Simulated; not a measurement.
In doubt: masses and optical values from hybrid runs of this build are listed as unsure (in some of the runs), which bears on the screening that GW takes from such a start; one-shot GW on d or f shells is unsure (in some of the runs), so the values of those runs are not to be relied on.

System: FeS2 (Marcasite).

The database entry behind the starting cell differs from later determinations by our own check (an axis about 0.6 % short against later determinations), so it need not match the best structure at ambient conditions.

Symmetry: Pnnm, No. 58, orthorhombic system. The conventional cell has a = 4.440 Å, b = 5.390 Å, c = 3.370 Å, α = 90.00°, β = 90.00°, γ = 90.00°. Fe has 6 S at 2.21 to 2.24 Å nearest. Nearest to S lie 3 Fe at 2.21 to 2.24 Å and 1 S at 2.25 Å. Farther neighbours and most contacts between anions are not listed.

```yaml
crystal:
  lattice:
    - [4.44000, 0.00000, 0.00000]
    - [0.00000, 5.39000, 0.00000]
    - [0.00000, 0.00000, 3.37000]
  atoms:
    - { symbol: Fe, position: [0.00000, 0.00000, 0.00000] }
    - { symbol: Fe, position: [0.50000, 0.50000, 0.50000] }
    - { symbol: S, position: [0.20300, 0.37500, 0.00000] }
    - { symbol: S, position: [0.29700, 0.87500, 0.50000] }
    - { symbol: S, position: [0.79700, 0.62500, 0.00000] }
    - { symbol: S, position: [0.70300, 0.12500, 0.50000] }
```

The cell and positions come from the Crystallography Open Database and are kept as given unless a step says otherwise. PAW set soft_2, made with PBE.

Gaps computed with an electronic-structure code without a self-energy: HSE06 2.12 eV, PBE0 2.82 eV and LDA 0.69 eV.

Q: What gap should G0W0 on HSE06 give (4×4×6 mesh, 638 empty bands, screening to 230 eV, default PAW files)?

About 1.56 eV: on its mesh the run moves the gap from 2.28 eV by −0.72 eV. A band edge moves to another state on the way. Among the scalar-relativistic levels given, HSE06 is nearest (+0.56 eV). Bands and cutoff are finite, so the gap is not at the basis limit. The miss can reach some tenths of an eV and take either sign; the mesh is an error of its own. The runs have no spin polarisation. For a closed low-spin shell that is the natural state; where a d or f shell is open it is a constraint, and the gap is then not the crystal's own. With d states at the gap, one-shot GW leans hard on its start.

Measured cost of this study's runs, whether or not they are used above (FeS2, 6 atoms, cutoff 420 eV), all on 1 × NVIDIA H100 80GB HBM3 (shared by up to 6 runs) with 3 threads of AMD EPYC 7R13 (Zen 3), shared host:

| run | level | k-mesh | empty bands | screening cutoff | frequencies | wall time |
| --- | --- | --- | --- | --- | --- | --- |
| SCF and bands | HSE06 | 4×4×4 | – | – | – | 40 s |
| G0W0 | HSE06 | 4×4×6 | 638 | 230 eV | contour deformation | 6.2 min |
| SCF and bands | PBE0 | 4×4×4 | – | – | – | 23 s |
| SCF and bands | LDA | 6×4×8 | – | – | – | 6.1 s |

[Paths, hosts, dates, memory and timing lines, banners, echoed tables and standing remarks are left out of the program output.]

[Logs are printed without paths, hosts, clocks, repeated set-up lines and the standing remarks that a program may print on its own settings, such as how far it seeks lower states.]

[Runs of the session that timed out or met a known fault of the program may be left out.]

[Cells called generated may have been cut or substituted from an entry of the Crystallography Open Database or the Materials Project.]

[Hosts, paths, dates, database ids (printed as entryN), source tags and the programs' standing remarks are cut or masked in the printed files.]
